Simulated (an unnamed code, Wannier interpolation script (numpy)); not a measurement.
## MnV: cost and accuracy of the Hall conductivities

Aim: repeat the whole chain for MnV with tighter settings, and see what each step buys.

Calculated with the unnamed code; PBE, plane waves, spinors with spin–orbit coupling; Wannier interpolation.

## Step 1: The structure

Symmetry: Cmmm, No. 65, orthorhombic system. The conventional cell has a = 2.878 Å, b = 4.167 Å, c = 3.969 Å, α = 90.00°, β = 90.00°, γ = 90.00°. Mn has 4 V at 2.45 Å and 4 Mn at 2.53 Å nearest. Nearest to V lie 4 Mn at 2.45 Å and 4 V at 2.53 Å. Farther neighbours are not listed.

As a file:

```cif
data_structure
_symmetry_space_group_name_H-M 'Cmmm'
_symmetry_Int_Tables_number 65
_cell_length_a 2.8782
_cell_length_b 4.1672
_cell_length_c 3.9691
_cell_angle_alpha 90.000
_cell_angle_beta 90.000
_cell_angle_gamma 90.000
_cell_volume 47.61
loop_
_atom_site_label
_atom_site_type_symbol
_atom_site_symmetry_multiplicity
_atom_site_Wyckoff_symbol
_atom_site_fract_x
_atom_site_fract_y
_atom_site_fract_z
_atom_site_occupancy
Mn1 Mn 2 a 0.00000 0.00000 0.00000 1
V1 V 2 c 0.50000 0.00000 0.50000 1
```

The cell is taken from the Materials Project. The cell comes from a database of computed structures and need not be a phase that has been made.

## Step 2: SCF on spinors, the unnamed code

Without spin–orbit coupling the anomalous Hall conductivity of a collinear magnet vanishes, so the run uses two-component states. It also sets the energy scale for the windows of the Wannier step. With the coupling on, the direction of the moments lowers the symmetry and decides which components may be finite. A path through the zone is solved too, as a test for the model.

Starting order: parallel moments, majority spin along (0.00, 0.00, 1.00).

Contents of input.yaml:

```yaml
crystal:
  lattice:
    - [1.439118, -2.083578, 0.0]
    - [1.439118, 2.083578, 0.0]
    - [0.0, 0.0, 3.969126]
  atoms:
    - { symbol: Mn, position: [0.0, 0.0, 0.0], spin: 3.5, spin_axis: [0.0, 0.0, 1.0] }
    - { symbol: V, position: [0.5, 0.5, 0.5] }
kpoints:
  mp_grid: { grid: [7, 7, 4] }
  band_path:
    path:
      - [0.0, 0.0, 0.0]
      - [-0.5, 0.5, 0.0]
      - [-0.369265077, 0.630734923, 0.0]
      - [0.369265077, 0.369265077, 0.0]
      - [0.0, 0.0, 0.0]
      - [0.0, 0.0, 0.5]
    npoints: 15
scf:
  occupations: { method: fermi_dirac, width: 0.05 }
  n_extra_bands: 26
  max_iter: 120
hamiltonian:
  xc: pbe
  pseudopotentials: { kind: nc_fr }
magnetization:
  noncollinear: true
  spin_orbit: true
basis:
  ecutwfc: 910.0
output:
  write_bands: true
  eigenvalues: true
checkpoint:
  write: ck
```

Run with:

```sh
dft run input.yaml --threads 2 --pin off --max-ram 5120MiB --backend cpu --events-out ev --progress --plain --runs-dir out
```

Numbers of over 12 decimals in the logs are rounded to 6 here.

The program printed:

```text
Warning: basis.ecutwfc = 910 eV is below the records' recommended 1306.14654 eV, and the density's cutoff is lower with it unless basis.ecutrho_ratio is high enough to keep the records' density cutoff: compare with a run at a higher cutoff
scf.n_extra_bands = 26 over 28 filled bands (N_el = 28.0): the run solves 54 bands
Engine: dft, aarch64-unknown-linux-gnu
Pseudopotentials: kind: nc_fr
[...]
k-point 0: bands = [... 24 lower, 18.0543, 18.0543, 18.6053, 18.6053, 19.4117, 19.4117, 19.5990, 19.5990, ... 22 higher]
  k-point 1: bands = [... 24 lower, 18.2434, 18.2434, 18.3710, 18.3710, 18.7746, 18.7746, 19.3706, 19.3707, ... 22 higher]
  k-point 2: bands = [... 24 lower, 18.0478, 18.0478, 18.5070, 18.5070, 18.9156, 18.9157, 18.9784, 18.9784, ... 22 higher]
  k-point 47: bands = [... 24 lower, 18.0925, 18.0925, 18.6734, 18.6734, 19.2052, 19.2052, 20.1658, 20.1658, ... 22 higher]
[key lines of the parts left out:]
SCF converged after 30 iterations
Magnetization: |M| = 0.0000 μB,  M = (+0.0000, -0.0000, -0.0000) μB
Free energy (F): -4971.229097 eV
Fermi energy:    18.965912 eV
```

It took 83 s on 2 threads of Arm Neoverse V1, shared host; peak memory 0.5 GiB; 2.8 min of CPU time.

This step gave:

- Fermi energy: 18.97 eV
- magnetization: 0 μB

The moments are lost.

The cutoff lies under the one recommended for these potentials, to save time; total energies need not be converged at it.

## Step 3: Wannier functions

Hall sums need up to millions of k-points, far too many to solve directly. Wannier functions carry the Hamiltonian from a coarse mesh to any point. States in the frozen window are kept exactly on the mesh, and the wide outer window gives the s and p orbitals states to project on.

Trial orbitals: Mn 4s, Mn 4p, Mn 3d, V 4s, V 4p and V 3d (36 spinor functions). The windows are counted from the Fermi energy of the run before: outer to 47.7 eV above it, frozen to 2.0 eV.

input.yaml, the sections that differ from step 2:

```yaml
kpoints:
  mp_grid: { grid: [7, 7, 4] }
checkpoint:
  read: ck
  post_process_only: true
output:
  wannier:
    kmesh: [5, 5, 3]
    projections:
      - { species: Mn, l: s, shell: 4 }
      - { species: Mn, l: p, shell: 4 }
      - { species: Mn, l: d, shell: 3 }
      - { species: V, l: s, shell: 4 }
      - { species: V, l: p, shell: 4 }
      - { species: V, l: d, shell: 3 }
    seedname: w
    disentanglement: { window: [11.05, 66.69], frozen_window: [11.05, 20.97] }
# crystal, scf, hamiltonian, magnetization, basis: as in step 2
```

The program printed:

```text
[...]
Mn: the file doesn't list 4p, so it is added from the neutral free atom
V: the file doesn't list 4p, so it is added from the neutral free atom
[...]
Crystal: 2 atoms, lattice volume = 23.803 Å³
Basis set: ecut = 910 eV, 1487 PW (Γ)
Bands: 54, of which v1, the nominal top of the filled ones, is band 28 counted from 1 (27 counted from 0)
Symmetry: 4 space group operations + 4 with time reversal
[...]
--- Band table (eV; the first three rows and the last of 48) ---
  k-point 0: bands = [... 24 lower, 18.0543, 18.0543, 18.6053, 18.6053, 19.4117, 19.4117, 19.5990, 19.5990, ... 22 higher]
  k-point 1: bands = [... 24 lower, 18.2434, 18.2434, 18.3710, 18.3710, 18.7746, 18.7746, 19.3706, 19.3707, ... 22 higher]
  k-point 2: bands = [... 24 lower, 18.0478, 18.0478, 18.5070, 18.5070, 18.9156, 18.9157, 18.9784, 18.9784, ... 22 higher]
  k-point 47: bands = [... 24 lower, 18.0925, 18.0925, 18.6734, 18.6734, 19.2052, 19.2052, 20.1658, 20.1658, ... 22 higher]
[key lines of the parts left out:]
Magnetization: |M| = 0.0000 μB,  M = (-0.0000, +0.0000, -0.0000) μB
Free energy (F): -4971.229097 eV
Fermi energy:    18.965912 eV
```

Run time: 1.8 min. Hardware: 2 threads; peak memory 0.91 GiB; 3.5 min of CPU time.

The run warns that some states missed the solver's threshold; the test on the path below shows whether that reached the model.

The run wrote the overlaps, projections and energies for the next step.

## Step 4: Sums over the zone

The spin Berry curvature peaks sharply where spin–orbit coupling splits states near the Fermi energy, so the sum is repeated on finer meshes, and a temperature smooths the occupation step.

A script picks the subspace from the projections, lowers the spread by a short descent, and takes spin and orbital operators from the orthonormalised projections. Pairs of states closer than 0.02 eV are damped in the spin and orbital sums (the key broadening serves the optics alone). Meshes are rounded to multiples of the Wannier mesh, and the results are averaged over the point group, which imposes its zeros and equalities. The tops of the windows are set anew from the energies on the Wannier mesh. The key l_leaves_out drops the listed p shells from the orbital operator. Vectors are given as (σ_yz, σ_zx, σ_xy). The axis is that of the majority spin, which the programs print as a positive magnetization (up less down electrons); the magnetic moment of electrons points against their spin, so papers that count along it give the other sign.

Contents of berry.in:

```
seed = w
model = projections
fermi_energy = 18.96591
temperature = 300
threads = 2
electrons = 12
meshes = 15 15 9  30 30 18  45 45 27
reduce_mesh = true
outer_window = 11.05 66.57
frozen_window = 11.05 20.97
subspace_iterations = 15
spread_steps = 150
start = atomic
l_leaves_out = 2 5  # p shells of the metals
broadening = 0.2
bands_file = bands.tsv
path = 0 0 0  -0.5 0.5 0  -0.36926508 0.63073492 0  0.36926508 0.36926508 0  0 0 0  0 0 0.5
check_window = 1.5
```

Run with:

```sh
python berry.py berry.in
```

The program printed:

```text
Wannier interpolation of Berry-phase quantities

 bands 88, functions 36, k-points 75 (5 5 3), neighbours 8
 states in the outer window: 60 to 70; frozen: 16 to 22
 subspace: Omega_I = 22.7725 A^2 after 15 iterations; least singular value of the projections 4.53e-02; spread descent 29 steps; share on the trial orbitals 0.9862
 total spread 36.7354 A^2
   n      centre (A)                     spread (A^2)
   1    0.0000    0.0000    0.0000     1.3664
   2    0.0000    0.0000    0.0000     1.3664
   3    0.0000    0.0000    0.0000     1.6075
   4    0.0000    0.0000    0.0000     1.6075
   5    0.0000    0.0000    0.0000     1.5580
   6    0.0000    0.0000    0.0000     1.5580
[...]
sums are averaged over 16 operations of the point group (8 with time reversal)
 Fermi level of the model for 12 electrons at 300 K: 18.9317 eV (-34 meV from the typed one)

 bands on the path within 1.5 eV of the Fermi level: miss against the run's own, r.m.s. 38.4 meV, largest 260 meV (1262 levels)
 model ready after 12 s

 anomalous Hall conductivity at the Fermi level (S/cm)
   mesh            T = 0: yz          zx          xy    |  T: yz          zx          xy       seconds   points summed
   15   15    9          0.0         0.0         0.0  |         0.0         0.0         0.0       3.2      2025
   30   30   18          0.0         0.0         0.0  |         0.0         0.0         0.0       6.0      3900
   45   45   27          0.0         0.0         0.0  |         0.0         0.0         0.0      14.3      9375
 mesh 15 15 9: spin Hall z:xy x:yz y:zx    -156.9    -134.8    -150.8; orbital    4764.8    2611.6    5244.1; Nernst   0.000   0.000   0.000
 mesh 30 30 18: spin Hall z:xy x:yz y:zx    -101.5    -138.3    -241.0; orbital    4681.9    2826.6    5290.8; Nernst   0.000   0.000   0.000
 mesh 45 45 27: spin Hall z:xy x:yz y:zx    -120.6    -153.0    -229.1; orbital    4687.4    2784.5    5247.0; Nernst   0.000   0.000   0.000
 largest part removed by the averaging on the shifted mesh 15 15 9 (noise of model and mesh): ahc 0, shc 19, ohc 740

 at the Fermi level, T = 300 K: states below 12.000, density of states 1.838 /eV a cell
[...]
plasma energies xx yy zz (eV):    6.049    6.737    6.275
[...]
spin Hall conductivity ((hbar/e) S/cm); rows current, columns field
   x         0.0        0.0        0.0
             0.0        0.0     -153.0
             0.0      146.3        0.0
   y         0.0        0.0      235.0
             0.0        0.0        0.0
          -229.1        0.0        0.0
   z         0.0     -120.6        0.0
           130.9        0.0        0.0
             0.0        0.0        0.0
 orbital (atom-centred) Hall conductivity ((hbar/e) S/cm); rows current, columns field
   x         0.0        0.0        0.0
             0.0        0.0     2784.5
             0.0    -5000.9        0.0
   y         0.0        0.0    -5490.6
             0.0        0.0        0.0
          5247.0        0.0        0.0
   z         0.0     4687.4        0.0
         -4511.8        0.0        0.0
             0.0        0.0        0.0
[...]
done after 35 s
```

Wall time 36 s (2 threads); peak memory 0.4 GiB.

Counting electrons on the dense mesh moves the Fermi energy by -34 meV from the typed one; the mesh and smearing of the self-consistent run and the miss of the model all enter. All sums of the script use the moved value.

The model follows the run's bands within 1.5 eV of the Fermi energy to 38 meV r.m.s. and 260 meV at worst, inside the 50 and 400 meV that were set as limits.

On the meshes from coarse to fine the spin Hall component z:xy at 300 K reads -157, -102 and -121 (hbar/e) S/cm. The last step changes it by about 16 %, so the sum is not converged.

T = 300 K, mesh [45, 45, 27]. Spin Hall conductivity against shift of the Fermi energy, zero at the neutral filling; values in (hbar/e) S/cm:

```
shift of the Fermi energy (eV)   z:xy   x:yz   y:zx
                         -1.50   -351   -324   -234
                         -1.40   -155   -151   57.1
                         -1.30   -209  -42.6    144
                         -1.20   -302   36.3    -88
                         -1.10   -320   40.2   -102
                         -1.00   -317   43.2   -142
                         -0.90   -139  -24.2   -277
                         -0.80   -127   -131   -310
                         -0.65     -8   -161   -520
                         -0.55   -144   -310   -482
                         -0.45   -199   -401   -262
                         -0.35   -269   -246   -178
                         -0.25   -316   -195   -126
                         -0.15   -179   -282   -236
                         -0.05   -126   -180   -259
                          0.00   -121   -153   -229
                          0.05   -121   -130   -172
                          0.15  -99.8   -111  -59.1
                          0.25   -140  -71.5  -33.2
                          0.35   -198  -37.6  -11.2
                          0.45   -8.3   11.4   83.5
                          0.55   56.2    3.3    236
                          0.65   -124   50.9    321
                          0.80  -76.1     34    201
                          0.90  -33.6   -8.8   86.3
                          1.00  -40.5  -25.2   27.7
                          1.10  -38.7   -6.2   68.4
                          1.20  -88.6   69.6   73.5
                          1.30    8.8    210    216
                          1.40   75.1    257    316
                          1.50    141   68.8    188
```

## Step 5: The state with spin–orbit coupling, the unnamed code

The chain is run anew with the cutoff, the self-consistent mesh, the Wannier mesh and the top of the frozen window raised together, so their effects aren't told apart.

Starting order: parallel moments, majority spin along (0.00, 0.00, 1.00).

input.yaml, the sections that differ from step 3:

```yaml
kpoints:
  mp_grid: { grid: [9, 9, 5] }
  band_path:
    path:
      - [0.0, 0.0, 0.0]
      - [-0.5, 0.5, 0.0]
      - [-0.369265077, 0.630734923, 0.0]
      - [0.369265077, 0.369265077, 0.0]
      - [0.0, 0.0, 0.0]
      - [0.0, 0.0, 0.5]
    npoints: 15
basis:
  ecutwfc: 1040.0
output:
  write_bands: true
  eigenvalues: true
checkpoint:
  write: ck
# crystal, scf, hamiltonian, magnetization: as in step 3
```

Run with:

```sh
dft run input.yaml --threads 2 --pin off --max-ram 5120MiB --backend cpu --events-out ev --progress --plain --runs-dir out
```

The program printed:

```text
[...]
Crystal: 2 atoms, lattice volume = 23.803 Å³
Basis set: ecut = 1040 eV, 1821 PW (Γ)
Bands: 54, of which v1, the nominal top of the filled ones, is band 28 counted from 1 (27 counted from 0)
Symmetry: 4 space group operations + 4 with time reversal
[...]
k-points: 75 of 405 (time reversal used)
[...]
k-point 0: bands = [... 24 lower, 17.9914, 18.0908, 18.6096, 18.6358, 19.2922, 19.4860, 19.5031, 19.6455, ... 22 higher]
  k-point 1: bands = [... 24 lower, 18.1326, 18.1439, 18.4498, 18.4844, 18.9637, 19.0888, 19.2714, 19.4646, ... 22 higher]
  k-point 2: bands = [... 24 lower, 18.1199, 18.1838, 18.4397, 18.4613, 18.7057, 18.8406, 18.9626, 19.1040, ... 22 higher]
  k-point 74: bands = [... 24 lower, 17.7178, 17.8253, 18.8140, 18.9330, 19.5982, 19.6030, 20.2620, 20.3143, ... 22 higher]
[key lines of the parts left out:]
SCF converged after 29 iterations
Magnetization: |M| = 0.0904 μB,  M = (+0.0000, -0.0000, +0.0904) μB
Free energy (F): -4971.797507 eV
Fermi energy:    18.906317 eV
```

Wall time 2.3 min (2 threads); peak memory 0.67 GiB.

Numbers from this step:

```yaml
fermi_energy: 18.91 eV
magnetization: 0.09043 μB
```

The largest moment ends at 0.15 μB, far under the largest typed one.

Against the run before, the free energy moves by -284 meV an atom.

## Step 6: Wannier functions

The Wannier step is made anew for this run.

Trial orbitals: Mn 4s, Mn 4p, Mn 3d, V 4s, V 4p and V 3d (36 spinor functions). The windows are counted from the Fermi energy of the run before: outer to 47.7 eV above it, frozen to 3.0 eV.

input.yaml, the sections that differ from step 5:

```yaml
kpoints:
  mp_grid: { grid: [9, 9, 5] }
checkpoint:
  read: ck
  post_process_only: true
output:
  wannier:
    kmesh: [6, 6, 4]
    projections:
      - { species: Mn, l: s, shell: 4 }
      - { species: Mn, l: p, shell: 4 }
      - { species: Mn, l: d, shell: 3 }
      - { species: V, l: s, shell: 4 }
      - { species: V, l: p, shell: 4 }
      - { species: V, l: d, shell: 3 }
    seedname: w
    disentanglement:
      window: [11.04, 66.63]
      frozen_window: [11.04, 21.91]
      conv_tol: 1.0e-07
      mix: 0.5
    minimise: true
    conv_tol: 1.0e-05
    max_iter: 1500
    write_tb: true
    ahc: { kmesh: [18, 18, 12], sigma_tolerance_s_per_cm: 10.0 }
# crystal, scf, hamiltonian, magnetization, basis: as in step 5
```

The program printed:

```text
[...]
Mn: the file doesn't list 4p, so it is added from the neutral free atom
V: the file doesn't list 4p, so it is added from the neutral free atom
[...]
Crystal: 2 atoms, lattice volume = 23.803 Å³
Basis set: ecut = 1040 eV, 1821 PW (Γ)
Bands: 54, of which v1, the nominal top of the filled ones, is band 28 counted from 1 (27 counted from 0)
Symmetry: 4 space group operations + 4 with time reversal
[...]
WARN: <dir> 1046 periodic images of 976 elements of H(R) lie 4.88e-4 to 1.95e-3 Å beyond their element's nearest image, near the 9.77e-4 Å window within which an element is shared among its images; whether they share it moves the interpolated H(k) by 1.5e-2 eV (Frobenius norm, root mean square over the Brillouin zone); at the model's own mesh points H(k) does not change
[key lines of the parts left out:]
Magnetization: |M| = 0.0904 μB,  M = (+0.0000, -0.0000, +0.0904) μB
Free energy (F): -4971.797507 eV
Fermi energy:    18.906317 eV
```

The job ended after 5.8 min (2 threads; peak memory 1.8 GiB; 11 min of CPU time).

Numbers from this step:

```yaml
gauge_invariant_spread: 23.56 Å²
total_spread: 28.73 Å²
line_searches_of_the_spread: 40
subspace_iterations: 110
mean_miss_of_frozen_states_between_mesh_points: 0.003284 eV
```

The run warns that some states missed the solver's threshold; the test on the path below shows whether that reached the model.

(Part 1 of 2 ends here.)

[Logs and program files are shortened in this print: banners, set-up blocks, solver, clock and traceback lines can be left out without a mark of their own.]

[Logs are printed without paths, hosts, clocks, repeated set-up lines and the standing remarks that a program may print on its own settings, such as how far it seeks lower states.]

[Hosts, paths, dates, database ids (printed as entryN), source tags and the programs' standing remarks are cut or masked in the printed files.]

[Where a cell is said to come from a database of computed structures, the database is the Materials Project.]

[Lattice constants of own cells that a recipe calls measured were typed without a cited source.]
